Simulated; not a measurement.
**Charge state −1 of Fe_B in BP (F-43m)**

Aim: the structure, spin and electronic states of Fe_B in BP (F-43m) with charge −1. The model is a cell of 54 host atoms with 1 B taken out and 1 Fe put in.

Main program and level: unnamed code; plane-wave PAW DFT, r2SCAN; relaxation and single points of a defect supercell at fixed charge in a uniform background.

## Step 1: The starting structure

The cell holds 54 atoms: 26 B, 27 P and 1 Fe. Its edges and angles: a = 9.623 Å, b = 9.623 Å, c = 9.623 Å, α = 60.0°, β = 60.0°, γ = 60.0°. It derives from BP (space group F-43m). Nearest the centre at fractional (0.667, 0.333, 0.667): Fe47 at 0.00 Å, P22 at 1.96 Å, P40 at 1.96 Å, P24 at 1.96 Å, P28 at 1.96 Å, B41 at 3.21 Å, B35 at 3.21 Å, B29 at 3.21 Å. The cell carries charge −1.

Known beforehand: the electronic dielectric constant, 9.31, and the static one, 9.42, computed on the host (DFPT, PBEsol, on the r2SCAN cell), and a cell off the functional's own equilibrium shifts the ionic part.

The cell's shortest repeat is 9.6 Å.

Spin is on, and the cell's moment is fixed at 2 μB.

## Step 2: Relaxing the atoms, r2SCAN

Each atom starts 0.05 Å or so off its site in a random direction: a symmetric start keeps its symmetry, and would miss off-centre moves and Jahn–Teller distortions. Forces are taken on a 2×2×2 shifted mesh. The cell holds 1 electron more than the neutral one, with a uniform background that keeps it neutral on the whole. The moment is locked at 2 μB to get this spin state; other moments, where tried, are runs of their own.

qm1_M2.relax/input.yaml reads:

```yaml
crystal:
  lattice:
    - [0.0, 6.80455623, 6.80455623]
    - [6.80455623, 0.0, 6.80455623]
    - [6.80455623, 6.80455623, 0.0]
  atoms:
    - { symbol: B, position: [0.0, 0.0, 0.0] }
    - { symbol: P, position: [0.25, 0.25, 0.25] }
    - { symbol: B, position: [0.0, 0.0, 0.33333333] }
    - { symbol: P, position: [0.25, 0.25, 0.58333333] }
    - { symbol: B, position: [0.0, 0.0, 0.66666667] }
    - { symbol: P, position: [0.25, 0.25, 0.91666667] }
    - { symbol: B, position: [0.0, 0.33333333, 0.0] }
    - { symbol: P, position: [0.25, 0.58333333, 0.25] }
    - { symbol: B, position: [0.0, 0.33333333, 0.33333333] }
    - { symbol: P, position: [0.25, 0.58333333, 0.58333333] }
    - { symbol: B, position: [0.0, 0.33333333, 0.66666667] }
    - { symbol: P, position: [0.25, 0.58333333, 0.91666667] }
    - { symbol: B, position: [0.0, 0.66666667, 0.0] }
    - { symbol: P, position: [0.25, 0.91666667, 0.25] }
    - { symbol: B, position: [0.0, 0.66666667, 0.33333333] }
    - { symbol: P, position: [0.25, 0.91666667, 0.58333333] }
    - { symbol: B, position: [0.0, 0.66666667, 0.66666667] }
    - { symbol: P, position: [0.25, 0.91666667, 0.91666667] }
    - { symbol: B, position: [0.33333333, 0.0, 0.0] }
    - { symbol: P, position: [0.58333333, 0.25, 0.25] }
    - { symbol: B, position: [0.33333333, 0.0, 0.33333333] }
    - { symbol: P, position: [0.58333333, 0.25, 0.58333333] }
    - { symbol: B, position: [0.33333333, 0.0, 0.66666667] }
    - { symbol: P, position: [0.58333333, 0.25, 0.91666667] }
    - { symbol: B, position: [0.33333333, 0.33333333, 0.0] }
    - { symbol: P, position: [0.58333333, 0.58333333, 0.25] }
    - { symbol: B, position: [0.33333333, 0.33333333, 0.33333333] }
    - { symbol: P, position: [0.58333333, 0.58333333, 0.58333333] }
    - { symbol: B, position: [0.33333333, 0.33333333, 0.66666667] }
    - { symbol: P, position: [0.58333333, 0.58333333, 0.91666667] }
    - { symbol: B, position: [0.33333333, 0.66666667, 0.0] }
    - { symbol: P, position: [0.58333333, 0.91666667, 0.25] }
    - { symbol: B, position: [0.33333333, 0.66666667, 0.33333333] }
    - { symbol: P, position: [0.58333333, 0.91666667, 0.58333333] }
    - { symbol: B, position: [0.33333333, 0.66666667, 0.66666667] }
    - { symbol: P, position: [0.58333333, 0.91666667, 0.91666667] }
    - { symbol: B, position: [0.66666667, 0.0, 0.0] }
    - { symbol: P, position: [0.91666667, 0.25, 0.25] }
    - { symbol: B, position: [0.66666667, 0.0, 0.33333333] }
    - { symbol: P, position: [0.91666667, 0.25, 0.58333333] }
    - { symbol: B, position: [0.66666667, 0.0, 0.66666667] }
    - { symbol: P, position: [0.91666667, 0.25, 0.91666667] }
    - { symbol: B, position: [0.66666667, 0.33333333, 0.0] }
    - { symbol: P, position: [0.91666667, 0.58333333, 0.25] }
    - { symbol: B, position: [0.66666667, 0.33333333, 0.33333333] }
    - { symbol: P, position: [0.91666667, 0.58333333, 0.58333333] }
    - { symbol: Fe, position: [0.66666667, 0.33333333, 0.66666667], spin: 2.0 }
    - { symbol: P, position: [0.91666667, 0.58333333, 0.91666667] }
    - { symbol: B, position: [0.66666667, 0.66666667, 0.0] }
    - { symbol: P, position: [0.91666667, 0.91666667, 0.25] }
    - { symbol: B, position: [0.66666667, 0.66666667, 0.33333333] }
    - { symbol: P, position: [0.91666667, 0.91666667, 0.58333333] }
    - { symbol: B, position: [0.66666667, 0.66666667, 0.66666667] }
    - { symbol: P, position: [0.91666667, 0.91666667, 0.91666667] }
  host:
    repeats: [3, 3, 3]
    atoms:
      - { symbol: B, position: [0.0, 0.0, 0.0] }
      - { symbol: P, position: [0.75, 0.75, 0.75] }
total_charge: -1
basis:
  ecutwfc: 500
  xc_grid: 2
hamiltonian:
  xc: r2scan
  pseudopotentials: { kind: paw, paw: { folder: soft_1 } }
kpoints:
  mp_grid: { grid: [2, 2, 2], shift: [0.5, 0.5, 0.5] }
magnetization:
  spin_polarized: true
  initial_magnetization: 2
  spin_locking: { lock_magnetization: hard }
scf:
  occupations: { method: fixed }
  max_iter: 100
output:
  forces: true
  charged_corrections:
    epsilon: 9.31
    static_epsilon: 9.42
    defect_position: [0.666667, 0.333333, 0.666667]
relax:
  f_tol: 0.02
  max_steps: 80
  random_displacement: { amplitude: 0.05, seed: 8529 }
checkpoint:
  write: "../qm1_M2.relax.run"
  compress: false
  write_wavefunctions: true
  write_every: 100000
```

Launch:

```sh
$ dft run input.yaml --threads 4 --pin off --max-ram 7536MiB --backend cpu --events-out ev --progress --plain --runs-dir out
```

Numbers of over 12 decimals in the logs are rounded to 6 here.

Log:

```text
[... repeated set-up lines and file paths are left out, and long positions are rounded to six places ...]
Warning: This run holds its total moment fixed (magnetization.spin_locking.lock_magnetization: hard) and mixes its density by anderson or broyden (scf.mixing.algorithm, typed or taken by auto). [...]
Engine: dft, aarch64-unknown-linux-gnu
Pseudopotentials: kind: paw
Pseudopotential: B, paw, valence charge 3, recommended cutoff 500 eV (meta_gga), soft_1/B.paw
Pseudopotential: P, paw, valence charge 5, recommended cutoff 500 eV (meta_gga), soft_1/P.paw
Pseudopotential: Fe, paw, valence charge 16, recommended cutoff 500 eV (meta_gga), soft_1/Fe.paw
Functional definition: r2SCAN
  parameter k0 = 0.174
  parameter k1 = 0.065
  parameter a1 = 4.9479
  exchange = r2scan_x(k0 = k0, k1 = k1, a1 = a1)
  correlation = r2scan_c
Crystal: 54 atoms, lattice volume = 630.129 Å³
Basis set: ecut = 500 eV, 16049 PW (Γ), exchange–correlation on 144×144×144 points (8 copies of the dense FFT grid, shifted against one another)
Bands: 170, of which v1, the nominal top of the filled ones, is band 115 counted from 1 (114 counted from 0)
Symmetry: 1 space group operations
k-points: 4 of 8 (time reversal used)
Non-local potential: B, projectors of the file, l = 0: 2, l = 1: 2, l = 2: 1
Non-local potential: P, projectors of the file, l = 0: 2, l = 1: 2, l = 2: 1
Non-local potential: Fe, projectors of the file, l = 0: 3, l = 1: 2, l = 2: 3, l = 3: 1
PAW form: soft (Blöchl's): semilocal exchange-correlation on the pseudo side does not see the compensation charge
PAW frozen core: B, regenerated for the run's functional (the file was generated under x = pbe(κ = 0.804, μ = 0.219515), c = pbe(β = 0.066725))
PAW frozen core: P, regenerated for the run's functional (the file was generated under x = pbe(κ = 0.804, μ = 0.219515), c = pbe(β = 0.066725))
PAW frozen core: Fe, regenerated for the run's functional (the file was generated under x = pbe(κ = 0.804, μ = 0.219515), c = pbe(β = 0.066725))
PAW one-centre angular grid: B, 302 points (default); XC on 223 of its mesh's 2233 points in the sphere
PAW one-centre angular grid: P, 302 points (default); XC on 160 Gauss nodes
PAW one-centre angular grid: Fe, 590 points (default); XC on 160 Gauss nodes
Initial density: superposition of atomic densities (chi_scale 0.1, normalization cell)
Starting moments: Σ|m| = 2 μB on 1 of 54 sites
Initial wavefunctions: pseudopotential atomic-orbital guess
Functional: x = r2scan, c = r2scan; τ floored in thin density (d = 2e-4 eV/Å³)
SCF iter   1: F=—  HF=-29073.740258 eV  |F-HF|=—  |Δ(HF+E_count)|=         —  Δρ=4.82e-2 (↑4.21e-2 ↓4.82e-2)  dr2=5.53e1  dr2_τ=1.47e0  dr2_m=8.68e-1  M=2.000 μB ∫|m|=2.025 μB  β_m=1.20  ethr=3.10e-3  ⟨swp⟩=6.1  Hψ=4884  notcnv=0  defer=409
preconditioner: auto → Resta (q_TF=auto, 2.306 Å⁻¹)  ε∞=4.6  [insulator: Δε(μ)=0.118 eV  Ē_g=11.555 eV  n_scr=136 (ndim 8)  ℏωp=22.0 eV  f_vac=0.000  ε∞_Penn≈4.6]
spin=Collinear: Resta preconditioning applied to the charge; magnetization (m = ρ↑ − ρ↓) channel mixes plain (no charge-response kernel on spin).
SCF iter   2: F=—  HF=-29067.579079 eV  |F-HF|=—  |Δ(HF+E_count)|=    6.16e0  Δρ=3.47e-2 (↑3.20e-2 ↓3.47e-2)  dr2=2.59e1  dr2_τ=8.03e-2  dr2_m=6.74e-2  M=2.000 μB ∫|m|=2.198 μB  β_m=1.20  ethr=3.10e-3  ⟨swp⟩=4.6  Hψ=2467  notcnv=0  defer=414  κ⁻¹=1.0e0(r=1)
SCF iter   3: F=—  HF=-29066.004752 eV  |F-HF|=—  |Δ(HF+E_count)|=    1.57e0  Δρ=2.58e-2 (↑2.30e-2 ↓2.58e-2)  dr2=1.68e1  dr2_τ=3.74e-2  dr2_m=4.67e-2  M=2.000 μB ∫|m|=2.157 μB  β_m=1.20  ethr=3.10e-3  ⟨swp⟩=3.4  Hψ=2419  notcnv=0  defer=393  κ⁻¹=1.9e-1(r=2)
SCF iter   4: F=—  HF=-29064.109883 eV  |F-HF|=—  |Δ(HF+E_count)|=    1.89e0  Δρ=8.28e-3 (↑8.28e-3 ↓7.67e-3)  dr2=1.41e0  dr2_τ=6.16e-3  dr2_m=1.57e-2  M=2.000 μB ∫|m|=2.228 μB  β_m=1.20  ethr=3.10e-3  ⟨swp⟩=3.8  Hψ=2219  notcnv=0  defer=402  κ⁻¹=2.1e-2(r=3)
SCF iter   5: F=—  HF=-29064.090821 eV  |F-HF|=—  |Δ(HF+E_count)|=   1.91e-2  Δρ=4.30e-3 (↑4.30e-3 ↓4.27e-3)  dr2=4.99e-1  dr2_τ=1.34e-3  dr2_m=2.79e-4  M=2.000 μB ∫|m|=2.175 μB  β_m=1.20  ethr=6.15e-4  ⟨swp⟩=2.0  Hψ=1418  notcnv=0  defer=415  κ⁻¹=2.6e-3(r=4)
SCF iter   6: F=—  HF=-29064.087224 eV  |F-HF|=—  |Δ(HF+E_count)|=   3.60e-3  Δρ=9.68e-4 (↑9.68e-4 ↓9.56e-4)  dr2=1.67e-2  dr2_τ=3.73e-4  dr2_m=3.28e-4  M=2.000 μB ∫|m|=2.135 μB  β_m=1.20  ethr=2.17e-4  ⟨swp⟩=3.0  Hψ=1956  notcnv=0  defer=422  κ⁻¹=3.5e-4(r=5)
SCF iter   7: F=—  HF=-29064.094063 eV  |F-HF|=—  |Δ(HF+E_count)|=   6.84e-3  Δρ=7.09e-4 (↑7.09e-4 ↓7.02e-4)  dr2=7.42e-3  dr2_τ=1.80e-4  dr2_m=3.17e-5  M=2.000 μB ∫|m|=2.142 μB  β_m=1.20  ethr=7.25e-6  ⟨swp⟩=2.9  Hψ=1591  notcnv=0  defer=424  κ⁻¹=3.0e-5(r=6)
SCF iter   8: F=—  HF=-29064.098192 eV  |F-HF|=—  |Δ(HF+E_count)|=   4.13e-3  Δρ=3.06e-4 (↑2.86e-4 ↓3.06e-4)  dr2=9.81e-4  dr2_τ=2.76e-5  dr2_m=4.30e-5  M=2.000 μB ∫|m|=2.147 μB  β_m=1.20  ethr=3.23e-6  ⟨swp⟩=2.2  Hψ=2142  notcnv=0  defer=424  κ⁻¹=5.3e-6(r=7)
SCF iter   9: F=—  HF=-29064.098995 eV  |F-HF|=—  |Δ(HF+E_count)|=   8.03e-4  Δρ=1.06e-4 (↑9.76e-5 ↓1.06e-4)  dr2=1.69e-4  dr2_τ=2.20e-6  dr2_m=3.33e-6  M=2.000 μB ∫|m|=2.143 μB  β_m=1.20  ethr=4.27e-7  ⟨swp⟩=2.0  Hψ=2056  notcnv=0  defer=424  κ⁻¹=2.1e-6(r=8)
SCF iter  10: F=—  HF=-29064.099199 eV  |F-HF|=—  |Δ(HF+E_count)|=   2.04e-4  Δρ=4.33e-5 (↑3.29e-5 ↓4.33e-5)  dr2=3.66e-5  dr2_τ=2.32e-7  dr2_m=1.69e-6  M=2.000 μB ∫|m|=2.140 μB  β_m=1.20  ethr=7.37e-8  ⟨swp⟩=2.1  Hψ=1897  notcnv=0  defer=424  κ⁻¹=6.7e-7(r=8)
SCF iter  11: F=—  HF=-29064.099213 eV  |F-HF|=—  |Δ(HF+E_count)|=   1.35e-5  Δρ=2.41e-5 (↑1.58e-5 ↓2.41e-5)  dr2=1.08e-5  dr2_τ=9.60e-8  dr2_m=3.91e-7  M=2.000 μB ∫|m|=2.140 μB  β_m=1.20  ethr=4.35e-9  ⟨swp⟩=5.0  Hψ=3745  notcnv=0  κ⁻¹=3.5e-7(r=8)
SCF iter  12: F=-29064.099223 eV  HF=-29064.099220 eV  |F-HF|=2.79e-6  |Δ(HF+E_count)|=   7.41e-6  Δρ=1.09e-5 (↑7.03e-6 ↓1.09e-5)  dr2=9.66e-7  dr2_τ=2.93e-8  dr2_m=3.00e-7  M=2.000 μB ∫|m|=2.140 μB  ethr=4.35e-9  ⟨swp⟩=4.5  Hψ=3561  notcnv=0
SCF 1 converged in 12 iterations: F = -29064.099223 eV  dr2 = 9.66e-7
  greatest PAW one-centre occupation: 1.002 electrons in one spin orbital (limit 2), on the Fe atom at site 46 (counted from 0), in its partial waves of l = 1
relax step   1: F+E_penalty+E_count = -29064.09922297 eV  Δ(F+E_penalty+E_count) = +0.000e0 eV  max|allowed force component| = 3.113e0 eV/Å  Δτ_max = 0.0000 Å  (12 SCF iters, dr2 threshold 1.00e-5 eV, accepted)
[... the SCF cycles and remarks between the steps are left out from here to the last step ...]
[...]
SCF iter   3: F=—  HF=-29066.366002 eV  |F-HF|=—  |Δ(HF+E_count)|=   1.07e-5  Δρ=5.91e-5 (↑5.91e-5 ↓5.09e-5)  dr2=3.85e-5  dr2_τ=5.72e-7  dr2_m=4.17e-7  M=2.000 μB ∫|m|=2.282 μB  β_m=1.20  ethr=2.55e-8  ⟨swp⟩=2.0  Hψ=1895  notcnv=0  defer=401  κ⁻¹=3.1e-2(r=2)
SCF iter   4: F=—  HF=-29066.366018 eV  |F-HF|=—  |Δ(HF+E_count)|=   1.58e-5  Δρ=2.48e-5 (↑1.92e-5 ↓2.48e-5)  dr2=6.44e-6  dr2_τ=1.37e-7  dr2_m=1.72e-7  M=2.000 μB ∫|m|=2.282 μB  β_m=1.20  ethr=1.68e-8  ⟨swp⟩=2.4  Hψ=1898  notcnv=0  defer=401  κ⁻¹=1.3e-2(r=3)
SCF iter   5: F=—  HF=-29066.366023 eV  |F-HF|=—  |Δ(HF+E_count)|=   5.21e-6  Δρ=1.38e-5 (↑1.08e-5 ↓1.38e-5)  dr2=3.25e-6  dr2_τ=2.61e-8  dr2_m=5.09e-8  M=2.000 μB ∫|m|=2.282 μB  β_m=1.20  ethr=2.80e-9  ⟨swp⟩=3.0  Hψ=1916  notcnv=0  defer=401  κ⁻¹=1.2e-2(r=4)
SCF iter   6: F=—  HF=-29066.366024 eV  |F-HF|=—  |Δ(HF+E_count)|=   5.35e-7  Δρ=7.27e-6 (↑6.36e-6 ↓7.27e-6)  dr2=8.60e-7  dr2_τ=6.64e-9  dr2_m=9.65e-9  M=2.000 μB ∫|m|=2.282 μB  β_m=1.20  ethr=1.41e-9  ⟨swp⟩=2.2  Hψ=1898  notcnv=0  defer=401  κ⁻¹=2.5e-3(r=5)
SCF iter   7: F=—  HF=-29066.366024 eV  |F-HF|=—  |Δ(HF+E_count)|=   2.31e-7  Δρ=4.55e-6 (↑4.55e-6 ↓3.80e-6)  dr2=2.23e-7  dr2_τ=2.15e-9  dr2_m=1.61e-8  M=2.000 μB ∫|m|=2.282 μB  β_m=1.20  ethr=3.74e-10  ⟨swp⟩=2.4  Hψ=1898  notcnv=0  defer=401  κ⁻¹=8.5e-4(r=6)
SCF iter   8: F=-29066.366024 eV  HF=-29066.366024 eV  |F-HF|=1.57e-8  |Δ(HF+E_count)|=   2.22e-7  Δρ=1.62e-6 (↑1.62e-6 ↓1.29e-6)  dr2=3.32e-8  dr2_τ=4.33e-10  dr2_m=2.10e-9  M=2.000 μB ∫|m|=2.282 μB  ethr=4.35e-11  ⟨swp⟩=5.1  Hψ=4208  notcnv=0
SCF 11 converged in 8 iterations: F = -29066.366024 eV  dr2 = 3.32e-8
relax step  11: F+E_penalty+E_count = -29066.36602423 eV  Δ(F+E_penalty+E_count) = -4.048e-5 eV  max|allowed force component| = 9.092e-3 eV/Å  Δτ_max = 0.0025 Å  (8 SCF iters, accepted)
NSCF: frozen V_eff on 4 k-points
the band table was solved once a step of the walk had ended and its energy, with any forces and stress, was formed, with the checks that follow a solve (8007 applications of the Hamiltonian). They found nothing against the state; [...]
iter 1 solved again at ethr=1.44e-11 eV; its pass at ethr=3.10e-3 eV (dr2=3.31e-8 eV) is discarded
SCF iter   1: F=—  HF=-29066.366024 eV  |F-HF|=—  |Δ(HF+E_count)|=         —  Δρ=1.63e-6 (↑1.63e-6 ↓1.29e-6)  dr2=3.32e-8  dr2_τ=4.33e-10  dr2_m=2.11e-9  M=2.000 μB ∫|m|=2.282 μB  β_m=1.20  ethr=1.44e-11  ⟨swp⟩=1.0  Hψ=3792  notcnv=0
SCF iter   2: F=-29066.366024 eV  HF=-29066.366024 eV  |F-HF|=4.42e-9  |Δ(HF+E_count)|=   1.76e-8  Δρ=1.26e-6 (↑1.26e-6 ↓1.01e-6)  dr2=2.56e-8  dr2_τ=1.98e-10  dr2_m=4.03e-10  M=2.000 μB ∫|m|=2.282 μB  ethr=1.44e-11  ⟨swp⟩=3.9  Hψ=3290  notcnv=0
SCF 12 converged in 2 iterations: F = -29066.366024 eV  dr2 = 2.56e-8
NSCF: frozen V_eff on 4 k-points
the band table was solved once a step of the walk had ended and its energy, with any forces and stress, was formed, with the checks that follow a solve (5049 applications of the Hamiltonian). They found nothing against the state; [...]
SCF converged after 2 iterations
Stability not checked: this state was not tested for a lower state beside it, because the mixer in use, unlike msr1, does not test its closes by its own steps (another_mixer; see scf.mixing.algorithm and scf.lower_state_search)
Magnetization: 2.0000 μB (116.0000 up, 114.0000 down)
Absolute magnetization: 2.2864 μB (∫|ρ↑−ρ↓|, with the PAW one-centre terms)
Spin contamination: 0.1007 ħ² per cell (⟨S²⟩ above its minimum at these occupations)
Per-site moments (μB) at R_I (Å): [(0.000535982, 0.810294), (0.00354934, 0.800085), (-0.000178962, 0.810335), [... 51 left out ...]
Free energy (F): -29066.366024 eV
Harris-Foulkes:  -29066.366024 eV  (|F-HF|=4.42e-9)
Internal energy: -29066.366024 eV  (E = F + TS)
E sigma→0 (E₀):  -29066.366024 eV
Fermi energy:    10.885152 (↑ 10.885152, ↓ 9.683453) eV
--- Per-component energies (eV) ---
  E_band       = 195.598310
  E_kinetic    = 3580.183322
  E_local      = -5725.415179  (includes V_loc(G=0)·N_el)
  E_nonlocal   = 1341.423337
  E_hartree    = 2283.124004
  E_xc         = -2831.327971
  E_vxc        = -3082.751595  (∫ρ·V_xc dr)
  E_paw        = -18751.142245  (= ΣΔE_a)
  E_vpaw       = -628.469661  (= ΣTr[D̂ρ^β])
  E_aug_tail   = -0.001145  (compensation charges beyond the density's cutoff)
  E_vtau       = 144.377602  (kinetic-family band-sum trace: ∫τ·v_τ [+ j·A + Jᵃ·Aᵃ] dr)
  E_ewald      = -8959.988434
  E_core_change = -3.221712  (= ΣΔE_core)
  E_smearing   = -0.000000  (= −TS)
  E_closure    = 0.000000  (closes the sum)
  E_deformation_potential = -16.545147  (in the stress; not in F)
  Σ components = -29066.366024   (vs F -29066.366024, Δ=0.00e0)
--- Forces (eV/Å), atoms counted from 1 ---
  atom   1  B      0.00040533     0.00015999     0.00009453
  atom   2  P     -0.00116282     0.00098053     0.00129133
  [... 19 atoms left out ...]
  atom  22  P     -0.00593452    -0.00629760     0.00226047
  [... 1 atom left out ...]
  atom  24  P     -0.00071285     0.00222862     0.00632482
  atom  25  B     -0.00009132    -0.00124450    -0.00137609
  [... 2 atoms left out ...]
  atom  28  P     -0.00530731     0.00187634     0.00130943
  atom  29  B      0.00075815     0.00001989    -0.00097344
  [... 5 atoms left out ...]
  atom  35  B     -0.00063475     0.00026817    -0.00164063
  [... 4 atoms left out ...]
  atom  40  P     -0.00026156     0.00170176     0.00323572
  atom  41  B      0.00041801     0.00111330    -0.00087845
  [... 3 atoms left out ...]
  atom  45  B     -0.00125554    -0.00158474    -0.00487076
  [... 1 atom left out ...]
  atom  47  Fe     0.00907480     0.00112557    -0.00511244
  [... 7 atoms left out ...]
  max |Σ_I F_I| component: 4.60e-3 eV/Å
--- Charged-cell corrections in eV (Makov–Payne, q = -1.000 e, ε = 9.420) ---
  F (periodic)     = -29066.366024  (uncorrected; the corrections below are reported, never added to it)
  E_corr1          = +0.257494  (monopole, q²α_M/2εL)
  F Makov-Payne    = -29066.108530  (F + E_corr1; no measured alignment; for a localised charge, not one spread in a band: unchecked)
  no potential alignment in this run, which stands beside a crystal: run the host's input off dft write-host-input, and read the two finished runs by dft place-levels (neither reads a slab, a wire or a sheet, whose cell leaves a vacuum)
--- Band table (eV; the first three rows and the last of 8) ---
  k-point 0 ↑: bands = ["-80.3244", "-45.1588", "-45.1044", "-45.0566", [... 162 left out ...] "15.8439", "15.9434", "16.0711", "16.0748"]
  k-point 1 ↑: bands = ["-80.3244", "-45.1588", "-45.1044", "-45.0566", [... 162 left out ...] "15.8428", "15.8666", "16.0300", "16.0514"]
  [... further k-points left out ...]
--- Relaxed structure (11 steps of the walk, 10 accepted, 0 SCFs on fresh bases) ---
  F+E_penalty+E_count = -29066.36602423 eV   max|allowed force component| = 9.092e-3 eV/Å
  atoms:
    - { symbol: B, position: [0.000641, 8.666251200721206e-5, -0.000124] }
    - { symbol: P, position: [0.250807, 0.250031, 0.249032] }
    [... 19 atoms left out ...]
    - { symbol: P, position: [0.576410, 0.242575, 0.576368] }
    [... 1 atom left out ...]
    - { symbol: P, position: [0.579804, 0.248812, 0.927676] }
    - { symbol: B, position: [0.333157, 0.333022, 0.001814] }
    [... 2 atoms left out ...]
    - { symbol: P, position: [0.579664, 0.594439, 0.582420] }
    - { symbol: B, position: [0.331341, 0.332088, 0.665710] }
    [... 5 atoms left out ...]
    - { symbol: B, position: [0.333076, 0.668344, 0.666611] }
    [... 4 atoms left out ...]
    - { symbol: P, position: [0.934475, 0.244907, 0.578602] }
    - { symbol: B, position: [0.666669, -0.003258, 0.665670] }
    [... 3 atoms left out ...]
    - { symbol: B, position: [0.666689, 0.332061, 0.330406] }
    [... 1 atom left out ...]
    - { symbol: Fe, position: [0.669309, 0.329159, 0.662334] }
    [... 7 atoms left out ...]
```

Wall time 19 min (4 threads of Arm Neoverse N1, shared host); peak memory 3.7 GiB; 75 min of CPU time.

Relaxation path:

```tsv
step	energy less that of the first step (eV)	largest force component (eV/Å)
1	0.0000	3.1132
2	-1.8799	0.9659
3	-2.2165	0.4555
4	-2.1432	0.7606
5	-2.2640	0.1272
6	-2.2645	0.0986
7	-2.2665	0.0197
8	-2.2665	0.0197
9	-2.2667	0.0130
10	-2.2668	0.0098
11	-2.2668	0.0091
```

Relaxation step 4 was tried and not accepted.

The atoms that moved most (Å, from the sites as typed, ahead of the random displacement, the mean shift of all atoms taken out):

```tsv
atom	dx	dy	dz	length
P22	-0.094	-0.099	-0.101	0.170
P40	-0.063	0.084	0.084	0.134
P28	0.073	-0.036	0.048	0.094
P24	0.071	0.046	-0.035	0.092
Fe47	-0.054	-0.016	-0.013	0.058
B41	-0.025	-0.011	-0.025	0.037
B29	-0.011	-0.025	-0.025	0.037
B45	-0.025	-0.024	-0.011	0.037
```

The largest force component ends at 0.0091 eV/Å, within the tolerance of 0.02 eV/Å. The energy fell by 2.27 eV, counted from the randomly displaced start.

Neighbours of Fe47 at the end:

```tsv
atom	distance (Å)
P40	2.085
P28	2.086
P22	2.086
P24	2.086
B45	3.193
B41	3.196
B9	3.202
B5	3.204
B51	3.209
B37	3.213
B29	3.222
B35	3.250
B25	3.251
B11	3.260
```

(Continued in part 2 of 2.)

[Logs are printed without paths, hosts, clocks, repeated set-up lines and the standing remarks that a program may print on its own settings, such as how far it seeks lower states.]

[Hosts, paths, dates, database ids (printed as entryN), source tags and the programs' standing remarks are cut or masked in the printed files.]

[A defect's name tells the site on which it was built; relaxed atoms can leave that site.]

[For some hosts the program warned that the k-mesh of the response run may be too coarse for force constants and the static dielectric constant; such warnings are not shown here.]
